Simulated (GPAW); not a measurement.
An input for GPAW 26.7.0 (NH4Br (P-43m)):

```python
import json
import numpy as np
from gpaw.mpi import world
from gpaw.response.g0w0 import G0W0

gw = G0W0('full.gpw',
    filename='gw',
    kpts=[0, 7],
    bands=(6, 10),
    ecut=120,
    nbands=191,
    integrate_gamma='WS',
    frequencies={'type': 'nonlinear', 'domega0': 0.1, 'omega2': 15.0},
    eta=0.1,
    nblocksmax=True)
gw.calculate()
res = {mode: {k: v for k, v in r.items() if k != 'sigma_eskwn'}
       for mode, r in gw.all_results.items()}

if world.rank == 0:
    with open('result.json', 'w') as f:
        json.dump(res, f, default=lambda x: x.tolist())
```

```sh
mpirun -n 4 gpaw python run.py
```

The stored states that it reads are on a 4×4×4 mesh. Symmetry: P-43m, No. 215, cubic system. The conventional cell has a = 4.000 Å, b = 4.000 Å, c = 4.000 Å, α = 90.00°, β = 90.00°, γ = 90.00°. Nearest to H lie 1 N at 1.03 Å. Br has 4 H at 2.44 Å nearest. N has 4 H at 1.03 Å nearest. Farther neighbours and most contacts between anions are not listed.

**Question.** Estimate wall time and host memory on 4 MPI ranks of Arm Neoverse V1, shared host.

It took 2.1 min; on shared hardware allow 64 s to 4.3 min. Peak host memory was 2.0 GiB.

The screening grows as filled bands × empty bands × pairs of k points, times the square of the screening basis for the matrix.

[Paths, hosts, dates, memory and timing lines, banners, echoed tables and standing remarks are left out of the program output.]

[Logs are printed without paths, hosts, clocks, repeated set-up lines and the standing remarks that a program may print on its own settings, such as how far it seeks lower states.]

[Runs of the session that timed out or met a known fault of the program may be left out.]

[Hosts, paths, dates, database ids (printed as entryN), source tags and the programs' standing remarks are cut or masked in the printed files.]
